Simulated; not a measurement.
# How fast states decay through SrZrO3, part 2 of 3

Wanted: the complex bands of SrZrO3 across its gap.

PBE DFT, plane waves, PAW files (the session's first sound run).

So far, gap on path (eV): step 2 (the bulk crystal and its band edges) 3.33.

## Step 5: Complex bands, plane (001), k-mesh 6×6×5

Level of this step: PBE DFT, plane waves, PAW files; complex bands by layer matching along the plane's normal.

The same for the (001) plane, at (0, 0), (0, -0.5) and (0.5, 0), to see how the decay depends on direction.

input.yaml

```yaml
crystal:
  lattice:
    - [4.176861, 0.0, 0.0]
    - [0.0, 4.176861, 0.0]
    - [0.0, 0.0, 4.274988]
  atoms:
    - { symbol: Sr, position: [0.5, 0.5, 0.558984] }
    - { symbol: Zr, position: [0.0, 0.0, 0.004599] }
    - { symbol: O, position: [0.0, 0.0, 0.479002] }
    - { symbol: O, position: [0.5, 0.0, 0.950708] }
    - { symbol: O, position: [0.0, 0.5, 0.950708] }
kpoints:
  mp_grid: { grid: [6, 6, 5] }
scf:
  occupations: { method: fixed }
hamiltonian:
  xc: pbe
output:
  eigenvalues: true
  transmission:
    leads: [[0, 0]]
    kpoints: [[0.0, 0.0], [0.0, -0.5], [0.5, 0.0]]
    e_range: [-1.0, 4.33]
    de: 0.11
```

On the command line:

```
$ dft run input.yaml --threads 2 --pin off --max-ram 4096MiB --backend cpu --events-out ev --progress --plain --runs-dir out
```

Numbers of over 12 decimals in the logs are rounded to 6 here.

Log:

```text
[...]
Crystal: 5 atoms, lattice volume = 74.582 Å³
Basis set: ecut = 420 eV, 1407 PW (Γ)
Bands: 25, of which v1, the nominal top of the filled ones, is band 20 counted from 1 (19 counted from 0)
Symmetry: 8 space group operations
[...]
k-points: 30 of 180 (time reversal used)
[...]
SCF iter   1: F=—  HF=-9439.167671 eV  |F-HF|=—  |Δ(HF+E_count)|=         —  Δρ=1.20e-3  dr2=9.79e-4  ethr=1.77e-3  ⟨swp⟩=5.0  Hψ=3375  notcnv=0  defer=52
[...]
SCF iter   6: F=-9439.170853 eV  HF=-9439.170853 eV  |F-HF|=1.48e-9  |Δ(HF+E_count)|=   7.15e-7  Δρ=9.72e-6  dr2=7.43e-8  ethr=2.50e-10  ⟨swp⟩=10.7  Hψ=3518  notcnv=0
SCF 1 converged in 6 iterations: F = -9439.170853 eV  dr2 = 7.43e-8
[...]
transmission: 9 of 27 steps passed
transmission: 18 of 27 steps passed
transmission: 27 of 27 steps passed
SCF converged after 6 iterations
Free energy (F): -9439.170853 eV
[...]
Internal energy: -9439.170853 eV  (E = F + TS)
E sigma→0 (E₀):  -9439.170853 eV
Fermi energy:    8.317562 eV
[...]
--- Band table (eV; the first three rows and the last of 30) ---
  k-point 0: bands = [... 16 lower, 7.3912, 7.8511, 7.8511, 8.0142, 11.7162, 12.2923, 12.2923, 12.6677, ... 1 higher]
  k-point 1: bands = [... 16 lower, 7.1019, 7.1999, 7.9244, 7.9244, 11.8147, 12.8921, 12.8921, 13.3795, ... 1 higher]
  k-point 2: bands = [... 16 lower, 6.7932, 6.8135, 7.9625, 7.9625, 11.9945, 13.9518, 13.9518, 14.7717, ... 1 higher]
  k-point 29: bands = [... 16 lower, 5.3791, 8.2409, 8.2926, 8.2926, 14.5103, 14.5103, 14.8002, 14.8382, ... 1 higher]
--- Transmission ---
  basis      : 145 plane waves across, 9 finite elements along
  points     : 3, as listed
[...]
crystal 0  : O3Sr1Zr1, at the sites [0, 0], period 4.2750 Å: whole cells are its period
[...]
channels       : 0.000000e0 a spin
[...]
slowest decay  : 0.2907 /Å at (0.0000, 0.0000)
```

The job ended after 42 s (2 threads of Intel Xeon 6975P-C (Granite Rapids), shared host; peak memory 0.52 GiB; 43 s of CPU time).

Numbers from this step:

* decay constant at the filling level, zone centre: 0.2907 Å⁻¹
* decay constant at the filling level, slowest listed point: 0.2907 Å⁻¹

K parallel (0, 0); values up to 1.5 1/Å, a degenerate pair printed once or twice; energies at which all values exceed this have no row. Table of Im kz of the slowest decaying states by energy, zero at the highest filled level on the SCF mesh:

```csv
energy (eV),decay 1 (Å⁻¹),decay 2 (Å⁻¹),decay 3 (Å⁻¹),decay 4 (Å⁻¹)
-1.00,0.180,0.397,0.641,0.904
-0.78,0.153,0.318,0.432,0.715
-0.56,0.165,0.390,0.458,0.856
-0.34,0.310,0.439,0.478,0.755
-0.12,0.114,0.473,0.494,0.558
-0.01,0.141,0.487,0.500,0.527
0.10,0.162,0.487,0.499,0.505
0.32,0.195,0.468,0.513,0.518
0.43,0.208,0.465,0.516,0.526
0.65,0.230,0.461,0.520,0.538
0.87,0.248,0.458,0.521,0.547
1.09,0.262,0.454,0.520,0.553
1.31,0.274,0.448,0.517,0.556
1.53,0.283,0.440,0.512,0.558
1.75,0.291,0.430,0.505,0.557
1.97,0.296,0.417,0.496,0.554
2.19,0.300,0.403,0.485,0.550
2.41,0.301,0.385,0.473,0.543
2.63,0.301,0.365,0.459,0.535
2.85,0.298,0.340,0.444,0.525
2.96,0.295,0.327,0.436,0.520
3.18,0.286,0.295,0.390,0.419
3.40,0.256,0.272,0.403,0.493
3.62,0.205,0.250,0.388,0.476
3.84,0.129,0.218,0.258,0.375
4.06,0.170,0.363,0.380,0.434
4.28,0.0858,0.352,0.409,0.442
```

K parallel (0, -0.5); values up to 1.5 1/Å, a degenerate pair printed once or twice; energies at which all values exceed this have no row. Im kz of the slowest decaying states against energy, zero at the highest filled level on the SCF mesh:

```csv
energy (eV),decay 1 (Å⁻¹),decay 2 (Å⁻¹),decay 3 (Å⁻¹),decay 4 (Å⁻¹)
-1.00,0.358,0.412,0.601,0.775
-0.78,0.370,0.499,0.633,0.912
-0.56,0.468,0.562,0.659,0.772
-0.34,0.0780,0.462,0.612,0.679
-0.12,0.146,0.471,0.653,0.695
-0.01,0.168,0.475,0.672,0.701
0.10,0.103,0.186,0.478,0.689
0.32,0.215,0.296,0.483,0.717
0.43,0.227,0.365,0.484,0.722
0.65,0.247,0.485,0.551,0.605
0.87,0.264,0.484,0.594,0.733
1.09,0.278,0.481,0.604,0.736
1.31,0.29,0.476,0.610,0.738
1.53,0.300,0.468,0.613,0.738
1.75,0.308,0.459,0.614,0.737
1.97,0.315,0.448,0.612,0.734
2.19,0.321,0.434,0.608,0.730
2.41,0.325,0.418,0.603,0.725
2.63,0.329,0.400,0.595,0.719
2.85,0.331,0.378,0.586,0.712
2.96,0.332,0.366,0.581,0.707
3.18,0.333,0.339,0.569,0.698
3.40,0.307,0.333,0.555,0.687
3.62,0.267,0.333,0.538,0.674
3.84,0.216,0.331,0.520,0.660
4.06,0.140,0.328,0.498,0.643
4.28,0.325,0.474,0.623,0.668
```

K parallel (0.5, 0); values up to 1.5 1/Å, a degenerate pair printed once or twice; energies at which all values exceed this have no row. Table of Im kz of the slowest decaying states by energy, zero at the highest filled level on the SCF mesh:

```csv
energy (eV),decay 1 (Å⁻¹),decay 2 (Å⁻¹),decay 3 (Å⁻¹),decay 4 (Å⁻¹)
-1.0000,0.358,0.412,0.601,0.775
-0.7800,0.370,0.499,0.633,0.912
-0.4500,0.460,0.588,0.669,0.938
-0.2300,0.119,0.467,0.634,0.687
-0.0100,0.168,0.475,0.672,0.701
0.2100,0.202,0.218,0.481,0.705
0.5400,0.238,0.437,0.485,0.695
0.7600,0.256,0.485,0.587,0.731
0.9800,0.272,0.483,0.599,0.735
1.2000,0.284,0.478,0.607,0.737
1.5300,0.300,0.468,0.613,0.738
1.7500,0.308,0.459,0.614,0.737
1.9700,0.315,0.448,0.612,0.734
2.3000,0.323,0.426,0.606,0.728
2.5200,0.327,0.409,0.599,0.722
2.7400,0.330,0.389,0.591,0.716
2.9600,0.332,0.366,0.581,0.707
3.2900,0.324,0.333,0.562,0.693
3.5100,0.288,0.333,0.547,0.681
3.7300,0.243,0.332,0.530,0.667
3.9500,0.183,0.330,0.510,0.652
4.2800,0.325,0.474,0.623,0.668
```

At the listed wavevectors the last open channel is at -0.01 eV and the next at +3.40 eV on the grid. At +1.75 eV, the grid energy nearest the filling level (the middle of the gap on the SCF mesh), the slowest state at the listed wavevectors decays with κ = 0.291 Å⁻¹, its amplitude falling by e over 3.4 Å; the first such run, plane (100), gave 0.328 Å⁻¹.

## Step 6: Decay over the two-dimensional zone, plane (001), k-mesh 6×6×5

The listed points could miss the slowest state, so one energy near mid-gap is solved on a mesh of 16×16.

input.yaml, as its differences from that of step 5:

```diff
@@ -19,6 +19,2 @@
   eigenvalues: true
-  transmission:
-    leads: [[0, 0]]
-    kpoints: [[0.0, 0.0], [0.0, -0.5], [0.5, 0.0]]
-    e_range: [-1.0, 4.33]
-    de: 0.11
+  transmission: { leads: [[0, 0]], kmesh: [16, 16], e_range: [1.67, 1.68], de: 0.05 }
```

Log:

```text
[...]
Crystal: 5 atoms, lattice volume = 74.582 Å³
Basis set: ecut = 420 eV, 1407 PW (Γ)
Bands: 25, of which v1, the nominal top of the filled ones, is band 20 counted from 1 (19 counted from 0)
Symmetry: 8 space group operations
[...]
k-points: 30 of 180 (time reversal used)
[...]
SCF iter   1: F=—  HF=-9439.167671 eV  |F-HF|=—  |Δ(HF+E_count)|=         —  Δρ=1.20e-3  dr2=9.79e-4  ethr=1.77e-3  ⟨swp⟩=5.0  Hψ=3375  notcnv=0  defer=52
[...]
SCF iter   6: F=-9439.170853 eV  HF=-9439.170853 eV  |F-HF|=1.48e-9  |Δ(HF+E_count)|=   7.15e-7  Δρ=9.72e-6  dr2=7.43e-8  ethr=2.50e-10  ⟨swp⟩=10.7  Hψ=3518  notcnv=0
SCF 1 converged in 6 iterations: F = -9439.170853 eV  dr2 = 7.43e-8
[...]
transmission: 54 of 405 steps passed
transmission: 90 of 405 steps passed
[...]
transmission: 405 of 405 steps passed
SCF converged after 6 iterations
Free energy (F): -9439.170853 eV
[...]
Internal energy: -9439.170853 eV  (E = F + TS)
E sigma→0 (E₀):  -9439.170853 eV
Fermi energy:    8.317562 eV
[...]
--- Band table (eV; the first three rows and the last of 30) ---
  k-point 0: bands = [... 16 lower, 7.3912, 7.8511, 7.8511, 8.0142, 11.7162, 12.2923, 12.2923, 12.6677, ... 1 higher]
  k-point 1: bands = [... 16 lower, 7.1019, 7.1999, 7.9244, 7.9244, 11.8147, 12.8921, 12.8921, 13.3795, ... 1 higher]
  k-point 2: bands = [... 16 lower, 6.7932, 6.8135, 7.9625, 7.9625, 11.9945, 13.9518, 13.9518, 14.7717, ... 1 higher]
  k-point 29: bands = [... 16 lower, 5.3791, 8.2409, 8.2926, 8.2926, 14.5103, 14.5103, 14.8002, 14.8382, ... 1 higher]
--- Transmission ---
  basis      : 145 plane waves across, 9 finite elements along
  points     : 45, standing for a mesh of 16 x 16
[...]
crystal 0  : O3Sr1Zr1, at the sites [0, 0], period 4.2750 Å: whole cells are its period
[...]
channels       : 0.000000e0 a spin
[...]
slowest decay  : 0.2882 /Å at (0.0000, 0.0000)
```

The job ended after 27 s (2 threads; peak memory 0.49 GiB).

This step gave:

```
least decay constant on the mesh : 0.2882 Å⁻¹
```

Slowest decay constant (1/Å; 0 where a channel is open) over k1 and k2. At 1.6700 eV from the Fermi level.

Ten even steps from '_' (0.288) to '@' (0.310):
```
@@@@@@%%%%##**######**##%%%%@@@@
@@@@@@%%##******##******##%%@@@@
%%%%%%####**++******++**####%%%%
%%%%####**++==++++++==++**####%%
####****++==----------==++****##
##****++==--::::..::::--==++****
####****++--::______::--++****##
######**++--..______..--++**####
####****++--::______::--++****##
##****++==--::::..::::--==++****
####****++==----------==++****##
%%%%####**++==++++++==++**####%%
%%%%%%####**++******++**####%%%%
@@@@@@%%##******##******##%%@@@@
@@@@@@%%%%##**######**##%%%%@@@@
@@@@@@%%%%##############%%%%@@@@
```
Columns: k1 (b1) from -0.5 to 0.438; rows upwards: k2 (b2) from -0.5 to 0.438.

The least value on the mesh is 0.288 Å⁻¹ at +1.67 eV. At that energy the listed points give about 0.288 Å⁻¹ by interpolation, so the mesh holds no clearly slower state.

## Step 7: Band edges at another level, cutoff 1240 eV

This step: PBE DFT, plane waves, norm-conserving files.

The edges again with norm-conserving files, at the same atoms. Against that run the cutoff is 1240 eV against 420.

input.yaml, as its differences from that of step 6:

```diff
@@ -13,2 +13,3 @@
   mp_grid: { grid: [6, 6, 5] }
+  band_path: { path: [VBM, CBM], npoints: 30 }
 scf:
@@ -17,4 +18,4 @@
   xc: pbe
+  pseudopotentials: { kind: nc }
 output:
   eigenvalues: true
-  transmission: { leads: [[0, 0]], kmesh: [16, 16], e_range: [1.67, 1.68], de: 0.05 }
```

Log:

```text
[...]
Crystal: 5 atoms, lattice volume = 74.582 Å³
Basis set: ecut = 1240 eV, 7341 PW (Γ)
Bands: 25, of which v1, the nominal top of the filled ones, is band 20 counted from 1 (19 counted from 0)
Symmetry: 8 space group operations
[...]
k-points: 30 of 180 (time reversal used)
[...]
SCF iter   1: F=—  HF=-3710.598325 eV  |F-HF|=—  |Δ(HF+E_count)|=         —  Δρ=4.96e-2  dr2=1.47e0  ethr=3.10e-3  ⟨swp⟩=5.4  Hψ=3318  notcnv=0  defer=64
[...]
SCF iter   9: F=-3710.227753 eV  HF=-3710.227753 eV  |F-HF|=1.41e-8  |Δ(HF+E_count)|=   3.30e-7  Δρ=5.25e-6  dr2=1.48e-8  ethr=2.50e-10  ⟨swp⟩=13.2  Hψ=4529  notcnv=0
SCF 1 converged in 9 iterations: F = -3710.227753 eV  dr2 = 1.48e-8
NSCF: frozen V_eff on 40 k-points
[...]
SCF converged after 9 iterations
Free energy (F): -3710.227753 eV
[...]
Internal energy: -3710.227753 eV  (E = F + TS)
E sigma→0 (E₀):  -3710.227753 eV
Fermi energy:    8.384140 eV
[...]
--- Band table (eV; the first three rows and the last of 30) ---
  k-point 0: bands = [... 16 lower, 7.4583, 7.9182, 7.9182, 8.0823, 11.7817, 12.3582, 12.3582, 12.7385, ... 1 higher]
  k-point 1: bands = [... 16 lower, 7.1697, 7.2694, 7.9919, 7.9919, 11.8805, 12.9586, 12.9586, 13.4495, ... 1 higher]
  k-point 2: bands = [... 16 lower, 6.8613, 6.8822, 8.0302, 8.0302, 12.0606, 14.0195, 14.0195, 14.8395, ... 1 higher]
  k-point 29: bands = [... 16 lower, 5.4478, 8.3071, 8.3591, 8.3591, 14.5798, 14.5798, 14.8710, 14.9069, ... 1 higher]
```

The job ended after 62 s (2 threads; peak memory 0.54 GiB).

This step gave:

```yaml
free_energy: -3710.2278 eV
fermi_energy: 8.384 eV
gap_on_the_k_mesh: 3.398 eV
gap_on_path: 3.329 eV, by band count; negative where bands overlap
direct_gap_on_path: 3.699 eV
```

The electronic bands at the labelled points (eV, zero at the Fermi level (highest filled level under fixed occupations); # counts the bands kept):

```csv
point,#6,#7,#8,#9,#10,#11,#12,#13
VBM,-1.34,-1.26,-0.64,0.07,5.66,5.87,6.27,6.36
halfway,-1.35,-1.17,-0.56,-0.51,4.51,4.99,5.00,6.00
CBM,-0.93,-0.47,-0.47,-0.30,3.40,3.97,3.97,4.35
```

The searched edges give 3.33 eV, under the 3.40 eV of the mesh, which misses an edge.

## Step 8: Complex bands at another level, cutoff 1240 eV

This step: PBE DFT, plane waves, norm-conserving files; complex bands by layer matching along the plane's normal.

The complex bands at that level, over its own gap, at (0, 0) and (0, -0.5).

input.yaml

```yaml
crystal:
  lattice:
    - [4.176861, 0.0, 0.0]
    - [0.0, 4.274988, 0.0]
    - [0.0, 0.0, 4.176861]
  atoms:
    - { symbol: Sr, position: [0.5, 0.441016, 0.5] }
    - { symbol: Zr, position: [0.0, 0.995401, 0.0] }
    - { symbol: O, position: [0.0, 0.520998, 0.0] }
    - { symbol: O, position: [0.0, 0.049292, 0.5] }
    - { symbol: O, position: [0.5, 0.049292, 0.0] }
kpoints:
  mp_grid: { grid: [6, 5, 6] }
scf:
  occupations: { method: fixed }
hamiltonian:
  xc: pbe
  pseudopotentials: { kind: nc }
output:
  eigenvalues: true
  transmission:
    leads: [[0, 0]]
    kpoints: [[0.0, 0.0], [0.0, -0.5]]
    e_range: [-1.0, 4.33]
    de: 0.11
```

Log:

```text
[...]
Crystal: 5 atoms, lattice volume = 74.582 Å³
Basis set: ecut = 1240 eV, 7341 PW (Γ)
Bands: 25, of which v1, the nominal top of the filled ones, is band 20 counted from 1 (19 counted from 0)
Symmetry: 8 space group operations
[...]
k-points: 30 of 180 (time reversal used)
[...]
SCF iter   1: F=—  HF=-3710.599264 eV  |F-HF|=—  |Δ(HF+E_count)|=         —  Δρ=4.95e-2  dr2=1.47e0  ethr=3.10e-3  ⟨swp⟩=5.4  Hψ=3328  notcnv=0  defer=64
[...]
SCF iter   9: F=-3710.227753 eV  HF=-3710.227753 eV  |F-HF|=1.36e-8  |Δ(HF+E_count)|=   3.40e-7  Δρ=5.06e-6  dr2=1.37e-8  ethr=2.50e-10  ⟨swp⟩=13.0  Hψ=4434  notcnv=0
SCF 1 converged in 9 iterations: F = -3710.227753 eV  dr2 = 1.37e-8
transmission: 11 of 22 steps passed
transmission: 22 of 22 steps passed
SCF converged after 9 iterations
Free energy (F): -3710.227753 eV
[...]
Internal energy: -3710.227753 eV  (E = F + TS)
E sigma→0 (E₀):  -3710.227753 eV
Fermi energy:    8.384134 eV
[...]
--- Band table (eV; the first three rows and the last of 30) ---
  k-point 0: bands = [... 16 lower, 7.4583, 7.9182, 7.9182, 8.0823, 11.7817, 12.3582, 12.3582, 12.7385, ... 1 higher]
  k-point 1: bands = [... 16 lower, 7.3579, 7.4896, 7.8236, 8.0809, 12.1847, 12.5317, 12.5502, 13.2509, ... 1 higher]
  k-point 2: bands = [... 16 lower, 6.9325, 7.1745, 7.7406, 7.9955, 12.4845, 13.2104, 13.4184, 14.3190, ... 1 higher]
  k-point 29: bands = [... 16 lower, 5.4478, 8.3071, 8.3591, 8.3591, 14.5798, 14.5798, 14.8710, 14.9069, ... 1 higher]
--- Transmission ---
  basis      : 459 plane waves across, 11 finite elements along
  points     : 2, as listed
[...]
crystal 0  : Zr1O3Sr1, at the sites [0, 0], period 4.1769 Å: whole cells are its period
[...]
channels       : 0.000000e0 a spin
[...]
slowest decay  : 0.3279 /Å at (0.0000, -0.5000)
```

Elapsed: 5.2 min, on 2 threads; peak memory 1.7 GiB; 7.3 min of CPU time.

This step gave:

- decay constant at the filling level, zone centre: 0.3414 Å⁻¹
- decay constant at the filling level, slowest listed point: 0.3279 Å⁻¹

K parallel (0, 0); values up to 1.5 1/Å, a degenerate pair printed once or twice; energies at which all values exceed this have no row. Table of Im kz of the slowest decaying states by energy, zero at the highest filled level on the SCF mesh:

```csv
energy (eV),decay 1 (Å⁻¹),decay 2 (Å⁻¹),decay 3 (Å⁻¹),decay 4 (Å⁻¹)
-1.00,0.156,0.304,0.756,0.767
-0.78,0.226,0.255,0.322,0.674
-0.45,0.0336,0.0803,0.321,0.367
-0.23,0.116,0.241,0.395,0.557
-0.01,0.222,0.292,0.414,0.568
0.10,0.247,0.309,0.421,0.574
0.32,0.280,0.332,0.433,0.585
0.54,0.303,0.346,0.441,0.593
0.87,0.325,0.357,0.447,0.600
1.09,0.334,0.358,0.448,0.602
1.42,0.343,0.354,0.445,0.600
1.64,0.345,0.346,0.440,0.597
1.86,0.335,0.345,0.433,0.592
2.19,0.312,0.340,0.419,0.581
2.41,0.291,0.335,0.406,0.572
2.74,0.249,0.321,0.382,0.556
2.96,0.210,0.307,0.363,0.543
3.18,0.153,0.290,0.341,0.529
3.51,0.252,0.300,0.503,0.603
3.73,0.211,0.268,0.400,0.483
4.06,0.153,0.238,0.449,0.563
4.28,0.0879,0.184,0.255,0.422
```

K parallel (0, -0.5); values up to 1.5 1/Å, a degenerate pair printed once or twice; energies at which all values exceed this have no row. The Im kz of the slowest decaying states by energy, zero at the highest filled level on the SCF mesh:

```csv
energy (eV),decay 1 (Å⁻¹),decay 2 (Å⁻¹),decay 3 (Å⁻¹),decay 4 (Å⁻¹)
-1.0000,0.349,0.441,0.637,0.802
-0.7800,0.00466,0.442,0.525,0.526
-0.4500,0.532,0.612,0.811,1.03
-0.2300,0.0984,0.202,0.576,0.648
-0.0100,0.160,0.292,0.612,0.674
0.2100,0.199,0.226,0.334,0.641
0.5400,0.242,0.366,0.494,0.617
0.7600,0.263,0.377,0.578,0.726
0.9800,0.282,0.382,0.586,0.734
1.2000,0.297,0.383,0.592,0.740
1.5300,0.317,0.378,0.596,0.746
1.7500,0.328,0.370,0.596,0.748
1.9700,0.337,0.360,0.594,0.749
2.3000,0.338,0.350,0.587,0.748
2.5200,0.319,0.356,0.581,0.745
2.7400,0.295,0.362,0.573,0.742
2.9600,0.266,0.368,0.563,0.737
3.2900,0.206,0.374,0.545,0.729
3.5100,0.146,0.377,0.531,0.722
3.7300,0.380,0.514,0.713,0.724
3.9500,0.383,0.495,0.704,0.712
4.2800,0.386,0.462,0.689,0.689
```

At the listed wavevectors the last open channel is at -0.01 eV and the next at +3.40 eV on the grid. At +1.75 eV, the grid energy nearest the filling level (the middle of the gap on the SCF mesh), the slowest state at the listed wavevectors decays with κ = 0.328 Å⁻¹, its amplitude falling by e over 3.0 Å; the first such run, plane (100), gave 0.328 Å⁻¹ over as many of its listed wavevectors.

(Part 2 of 3 ends here.)

[Logs are printed without paths, hosts, clocks, repeated set-up lines and the standing remarks that a program may print on its own settings, such as how far it seeks lower states.]

[Hosts, paths, dates, database ids (printed as entryN), source tags and the programs' standing remarks are cut or masked in the printed files.]
